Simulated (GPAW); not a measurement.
# Angle-resolved view of monolayer P, strain -2 %, part 2 of 3

Wanted: the bands by layer, the work function or ionisation potential, and valence spectra of monolayer P, strain -2 %.

GPAW 26.7.0; DFT, PBEsol, PAW datasets of GPAW, plane waves, scalar-relativistic.

So far, gap on the k-mesh (eV): step 2 (relaxing the atoms) 0.441.

### 3. Bands by layer

The main run: bands along the zone's path, the DOS and the planar potential.

The input, run.py:

```python
import json
import numpy as np
from ase import Atoms
from ase.parallel import paropen
from gpaw import GPAW, PW, FermiDirac, Mixer, MixerDif, setup_paths

setup_paths.insert(0, '.')
atoms = Atoms(['P', 'P', 'P', 'P'],
              cell=[[4.291714, 0.0, 0.0], [0.0, 3.250072, 0.0], [0.0, 0.0, 17.130768]],
              scaled_positions=[[0.423923, -0.0, 0.562403], [0.076077, 0.5, 0.562403], [0.923923, 0.5, 0.437597], [0.576077, 0.0, 0.437597]],
              pbc=(True, True, True))
params = dict(mode=PW(420),
              xc='PBEsol',
              kpts={'size': (6, 8, 1), 'gamma': True},
              occupations=FermiDirac(0.02),
              nbands=-8,
              maxiter=200,
              txt='gs.txt',
              mixer=Mixer(0.05, 8, 80))
atoms.calc = calc = GPAW(**params)
atoms.get_potential_energy()
ef = calc.get_fermi_level()
nk, ns = len(calc.get_ibz_k_points()), calc.get_number_of_spins()
out = dict(free=atoms.get_potential_energy(force_consistent=True), ef=ef, nel=calc.get_number_of_electrons(), cell=atoms.cell[:], frac=atoms.get_scaled_positions(wrap=False),
           eig=[[calc.get_eigenvalues(k, s) for k in range(nk)] for s in range(ns)], forces=atoms.get_forces(apply_constraint=False))
out['v'] = calc.get_electrostatic_potential().mean(axis=(0, 1))
out['site_potential'] = calc.get_atomic_electrostatic_potentials()
dos = calc.dos(shift_fermi_level=False)
e = ef + np.arange(-30, 12, 0.05)
out['e'], out['dos'] = e - ef, dos.raw_dos(e, width=0.12)
kpts = [[0.5, 0.0, 0.0], [0.45, 0.0, 0.0], [0.4, 0.0, 0.0], [0.35, 0.0, 0.0], ..., [0.5, 0.035714, 0.0]]  # list cut here
bands = calc.fixed_density(kpts=kpts, symmetry='off', txt='bands.txt', convergence={'bands': -2})
out['band_e'] = [[bands.get_eigenvalues(k, s) for k in range(len(kpts))] for s in range(ns)]
bands.write('bands.gpw', mode='all')
with paropen('out.json', 'w') as f:
    json.dump(out, f, default=lambda a: a.tolist())
```

Launch:

```
gpaw-setup -f PBEsol P > setup.log
OMP_NUM_THREADS=1 mpirun -n 2 gpaw python run.py > run.log
```

Numbers of over 12 decimals in the logs are rounded to 6 here.

Log:

```text
__  _  _
 | _ |_)|_||  |
 |__||  | ||/\| - 26.7.0

units:  Angstrom and eV
cores:  2
OpenMP: True

Versions:

Paths:
        _gpaw.cpython-312-x86_64-linux-gnu.so

Git-hashes:

OMP_NUM_THREADS: 1

Environment variables:
  GPAW_CPUPY:          False
  GPAW_DEBUG:          False
  GPAW_MPI_BACKEND:    cgpaw
  GPAW_MPI_OPTIONS:    None
  GPAW_NO_C_EXTENSION: False
  GPAW_NO_GPU_MPI:     False
  GPAW_TRACE:          False
  GPAW_USE_GPUS:       False

Input parameters:
  mode=PW(ecut=420.0),
  kpts=MonkhorstPack(size=(6, 8, 1), gamma=True),
  maxiter=200,
  mixer=Pulay(name='pulay', nmaxold=8, beta=0.05, weight=80, sigma=0.015, g_ss=None),
  nbands=-8,
  occupations=Occupations(name='fermi-dirac', width=0.02, fixmagmom=False),
  xc=XC(name='PBEsol')

Diagonalizing LCAO Hamiltonian
Converting LCAO to pw mode
   .----------.
  /|          |
 * |          |
 | |          |
 | |          |
 | |          |
 | |          |
 | |          |
 | |          |
 | |          |
 | P          |
 | |  P       |
 | |          |
 | |        P |
 | |   P      |
 | |          |
 | |          |
 | |          |
 | |          |
 | |          |
 | |          |
 | .----------.
 |/          /
 *----------*

Atoms  # Å, Bohr magnetons
|   | symbol |        x |        y |        z |    initial magnetic moments |
|---|--------|----------|----------|----------|-----------------------------|
| 0 |      P | 1.819356 | 0.000000 | 9.634395 | ( 0.0000,  0.0000,  0.0000) |
| 1 |      P | 0.326501 | 1.625036 | 9.634395 | ( 0.0000,  0.0000,  0.0000) |
| 2 |      P | 3.965213 | 1.625036 | 7.496373 | ( 0.0000,  0.0000,  0.0000) |
| 3 |      P | 2.472358 | 0.000000 | 7.496373 | ( 0.0000,  0.0000,  0.0000) |

Unit cell  # Å
| periodic |        x |        y |         z |   lengths |    angles |
|----------|----------|----------|-----------|-----------|-----------|
|      yes | 4.291714 | 0.000000 |  0.000000 |  4.291714 | 90.000000 |
|      yes | 0.000000 | 3.250072 |  0.000000 |  3.250072 | 90.000000 |
|      yes | 0.000000 | 0.000000 | 17.130768 | 17.130768 | 90.000000 |

Number of symmetries: 4
Symmetry operations  # r_c * U_cc + t_c -> r_c
|   | kind |            matrix            |
|---|------|------------------------------|
| 0 |  E   |  1, 0, 0,  0, 1, 0,  0, 0, 1 |
| 1 |  σ   |  1, 0, 0,  0,-1, 0,  0, 0, 1 |
| 2 |  C2  | -1, 0, 0,  0, 1, 0,  0, 0,-1 |
| 3 |  i   | -1, 0, 0,  0,-1, 0,  0, 0,-1 |

BZ-sampling:
  Number of BZ points: 48
  Number of IBZ points: 20

  Monkhorst-Pack size: [6, 8, 1]
  Monkhorst-Pack shift: [0.083333, 0.0625, 0.0]

K-points  # in reciprocal-cell coordinates
|     |                                coordinates |     weight |
|-----|--------------------------------------------|------------|
|   0 | (  0.00000000,   0.00000000,   0.00000000) | 0.02083333 |
|   1 | (  0.00000000,   0.12500000,   0.00000000) | 0.04166667 |
|   2 | (  0.00000000,   0.25000000,   0.00000000) | 0.04166667 |
|   3 | (  0.00000000,   0.37500000,   0.00000000) | 0.04166667 |
|   4 | (  0.00000000,   0.50000000,   0.00000000) | 0.02083333 |
|   5 | (  0.16666667,   0.00000000,   0.00000000) | 0.04166667 |
|   6 | (  0.16666667,   0.12500000,   0.00000000) | 0.08333333 |
|   7 | (  0.16666667,   0.25000000,   0.00000000) | 0.08333333 |
|   8 | (  0.16666667,   0.37500000,   0.00000000) | 0.08333333 |
|   9 | (  0.16666667,   0.50000000,   0.00000000) | 0.04166667 |
| ... |                                            |            |
|  19 | (  0.50000000,   0.50000000,   0.00000000) | 0.02083333 |

Plane wave coefficients: 4722
Cutoff: 420.0 eV

Spin-components: 1 (collinear spins)
Bands:           18
Projectors:      20
Spin-degeneracy: 2
Datatype:        complex128

  Storage: CPU
  Wave functions: 26_732_160 bytes (13_366_080 per core)
  Projectors: 26_732_160 bytes (13_366_080 per core)

Parallelization:
  kpt:    2
  domain: 1
  band:   1

Density:
  Valence electrons: 20.0
  Components: 1
  Grid points: [21 16 81]
  Charge: 0.0  # |e|

Potential:
  Grid points: [21 16 81]

species:
  P:
    name:    Phosphorus
    Z:       15.0
    valence: 5
    core:    10
    charge:  0.0  # [|e|]
    compensation charges:
      type: gauss
      rc: 0.30  # [Å]
      lmax: 2
    cutoffs:
      filter: 1.69  # [Å]
      core: 1.81  # [Å]
    projectors
    | kind |    occ | energy [eV] | rcut [Å] |
    |------|--------|-------------|----------|
    |   3s |  2.000 |     -13.916 |    0.953 |
    |   3p |  3.000 |      -5.479 |    0.953 |
    |    s |        |      13.296 |    0.953 |
    |    p |        |      21.732 |    0.953 |
    |    d |        |       0.000 |    0.953 |

    Using partial waves for P as LCAO basis

Reference energy: -37147.566971  # eV

eigensolver:
  PPCG
  Converge bands: occupied
  niter=2

density mixing:
  Pulay-Mixer
  Linear mixing parameters: 0.05
  Old densities: 8
  Fourier metric: weight=80, sigma=0.015

occupation numbers:
  Fermi-Dirac:
    width: 0.0200  # eV

poisson solver:
  ecut: 3360.0  # eV

xc functional:
  name: PBEsol with 2 nearest neighbor stencil

Initialization done in: 1.905 s

convergence criteria:
- Maximum [total energy] change in last 3 cyles: 0.0005 eV / valence electron
- Maximum integral of absolute [dens]ity change: 0.0001 electrons / valence electron
- Maximum integral of absolute [eigenst]ate change: 4e-08 eV^2 / valence electron
maximum number of iterations: 200

SCF iterations
|iter     |     time |      energy | eigst |  dens |
|---------|----------|-------------|-------|-------|
|iter:   1|          |  -22.777756 | +0.22 |       |
|iter:   2|          |  -22.820426 | -1.35 | -1.00 |
|iter:   3|          |  -22.668554 | -2.28 | -1.04 |
|iter:   4|          |  -22.661473 | -2.82 | -1.43 |
|iter:   5|          |  -22.656245 | -2.96 | -1.74 |
|iter:   6|          |  -22.655918c| -3.75 | -2.08 |
|iter:   7|          |  -22.654720c| -3.89 | -2.27 |
|iter:   8|          |  -22.654748c| -5.14 | -2.80 |
|iter:   9|          |  -22.654723c| -5.15 | -2.77 |
|iter:  10|          |  -22.654634c| -5.03 | -2.93 |
|iter:  11|          |  -22.654632c| -6.37 | -3.60 |
|iter:  12|          |  -22.654632c| -6.88 | -3.82 |
|iter:  13|          |  -22.654632c| -7.61c| -4.50c|

Converged in 13 steps
SCF loop duration: 16.930 s (1.302 s/step)
Energy contributions relative to reference atoms: (reference = -37147.566971)

Energy contributions:
  Kinetic:          27.384921
  Coulomb:         -25.581636
  Zero:             -0.093190
  External:          0.000000
  Xc:              -24.364727
  Entropy:          -0.000000
  Spinorbit:         0.000000
  ----------------------------
  Free energy:     -22.654632
  Extrapolated:    -22.654632

dipole moment: (0.000006, -17.618998, 0.000024)  # |e|*Ang

Fermi level: -1.094
Eigenvalues  # (at kpt = [0.000, 0.000, 0.000])
| band index |      eig [eV] | occ [0-2] |
|------------|---------------|-----------|
|          0 |       -16.824 |     2.000 |
|        ... |               |           |
|          2 |       -10.222 |     2.000 |
|          3 |        -7.365 |     2.000 |
|          4 |        -6.377 |     2.000 |
|          5 |        -5.707 |     2.000 |
|          6 |        -4.815 |     2.000 |
|          7 |        -3.546 |     2.000 |
|          8 |        -3.015 |     2.000 |
|          9 |        -1.318 |     2.000 |
|         10 |        -0.877 |     0.000 |
|         11 |         0.209 |     0.000 |
|         12 |         1.552 |     0.000 |
|         13 |         2.392 |     0.000 |
|         14 |         2.952 |     0.000 |
|         15 |         3.024 |     0.000 |
|         16 |         4.096 |     0.000 |
|         17 |         4.612 |     0.000 |

Gap: 0.441 eV
Transition (v -> c):
  (s=0, k=0, n=9, [0.00, 0.00, 0.00]) -> (s=0, k=0, n=10, [0.00, 0.00, 0.00])
No difference between direct/indirect transitions

Forces  # eV/Ang
|        x |       y |        z |
|----------|---------|----------|
| -0.01288 | 0.00000 |  0.00224 |  # P    0
|  0.01289 | 0.00000 |  0.00225 |  # P    1
| -0.01289 | 0.00000 | -0.00225 |  # P    2
|  0.01288 | 0.00000 | -0.00224 |  # P    3

Force computation time: 0.166  # s
```

The job ended after 58 s (2 MPI ranks of Intel Xeon at 2.80GHz (Skylake/Cascade Lake), shared host; 1.8 min of CPU time).

This step gave:

| Item | Value |
| --- | --- |
| Fermi energy | -1.094 eV |
| gap on the k-mesh | 0.4410 eV |
| ionisation potential, upper face | 4.793 eV |
| upper vacuum level less the lowest empty level (Kohn–Sham affinity) | 4.353 eV |
| ionisation potential, lower face | 4.793 eV |

A(k,E), total over k along the path and E. Zero: valence-band maximum.

Values in eV⁻¹, 12 rows by 16 columns, each cell a mean:
```
2.3 1.5 1.2 1.2 1.3 0.7 1.3 1.4 2.5 2.5 1.1 0.4 2.0 2.2 3.2 2.3
2.1 2.8 1.1 0.5 0.6 0.4 1.8 1.6 1.8 1.2 1.9 1.7 0.2 0.1 0.2 1.8
0.1 0.3 1.3 0.7 0.4 1.6 1.3 2.7 2.1 1.0 0.0 0.0 0.0 0.0 0.0 0.1
0.3 0.5 0.2 1.8 1.6 0.3 0.2 0.1 0.1 0.0 0.0 0.0 0.0 0.0 0.1 0.1
1.2 0.5 1.1 0.2 0.1 0.8 0.7 0.1 0.1 0.1 0.1 0.1 0.0 0.1 1.8 2.0
0.7 1.8 2.0 1.3 0.6 0.9 1.2 0.9 1.7 2.2 2.1 1.9 2.2 2.1 0.2 0.1
2.5 1.4 0.2 1.0 1.7 1.1 1.2 2.4 1.7 0.1 0.1 0.1 0.1 0.2 0.2 1.5
1.6 1.3 1.2 0.9 0.2 0.2 0.6 0.7 1.4 1.3 0.0 0.0 1.2 1.8 2.8 2.5
0.3 1.1 1.9 1.3 1.8 1.1 0.6 0.9 0.6 0.9 1.5 0.7 0.8 0.1 1.2 0.1
0.0 0.0 0.2 1.0 1.2 2.3 2.0 1.3 1.4 2.2 3.0 3.0 0.1 0.9 0.4 0.0
0.0 0.0 0.8 1.0 1.0 0.7 0.2 0.0 0.0 0.1 0.1 0.5 1.8 1.2 0.0 0.0
0.0 0.5 0.4 0.0 0.0 0.1 0.5 0.0 0.0 0.0 0.0 0.0 0.1 0.0 0.0 0.0
```
Columns: k along the path (Å⁻¹) from 0 to 3.40; rows upwards: E (eV) from -7.48 to 3.34.

A(k,E), top over k along the path and E. Zero: valence-band maximum.

Ten even steps from '0' (0.00 eV⁻¹) to '9' (0.90 eV⁻¹), each cell a mean:
```
441100110011106997610002722864
011012101001141031131187134330
654200010001331120467710000026
014521100002322301100000000000
000141000152035322000000000000
000004244301110010000000000000
000000553100000000000000000000
011103101340000000000000000000
200140000005100000000000002433
000330000000310003555520033000
015313211232233485653479730000
122001243100135400000000000001
142000001122213400000000021011
600110000000010051000001647888
240000000000100004100002000110
004332321011000000320030000100
000112114300123210033210001000
000000000234200013336400000000
000000233320000000010130110000
000013110000000000000002100000
000110000001000000000000000000
000100000000000000000000000000
```
Columns: k along the path (Å⁻¹) from 0 to 3.40; rows upwards: E (eV) from -7.48 to 3.34.

A(k,E), middle over k along the path and E. Zero: valence-band maximum.

Ten even steps from '0' (0.00 eV⁻¹) to '9' (1.27 eV⁻¹), each cell a mean:
```
553310132031102435640001621335
011122104003120031221165146630
334400010202221120655610000023
002342310111322303200000000000
000010000041046455000000000000
000002111103210020000000000000
000000332000000000000000000000
121002001230000000000000000010
600020000003100000000000002568
110210000000210001222210032000
034312110011122353221234420000
332000111000134300000000000002
266000000111115600000000021033
401632200000031161000001745676
130210120001300004100003000310
002241112133000000320041000300
000013235610369850034310004000
000000110269530039768600022000
000000233420000000120141240000
000024210000000000000014300000
000110000000000000000000000000
000100000000000000000000000000
```
Columns: k along the path (Å⁻¹) from 0 to 3.40; rows upwards: E (eV) from -7.48 to 3.34.

[end of part 2 of 3]

[Logs are printed without paths, hosts, clocks, repeated set-up lines and the standing remarks that a program may print on its own settings, such as how far it seeks lower states.]

[Hosts, paths, dates, database ids (printed as entryN), source tags and the programs' standing remarks are cut or masked in the printed files.]

[Maps of the electrostatic potential energy from the unnamed code leave out the sawtooth potential of an applied field or a dipole correction, so their vacuum need not be flat; work functions include it.]
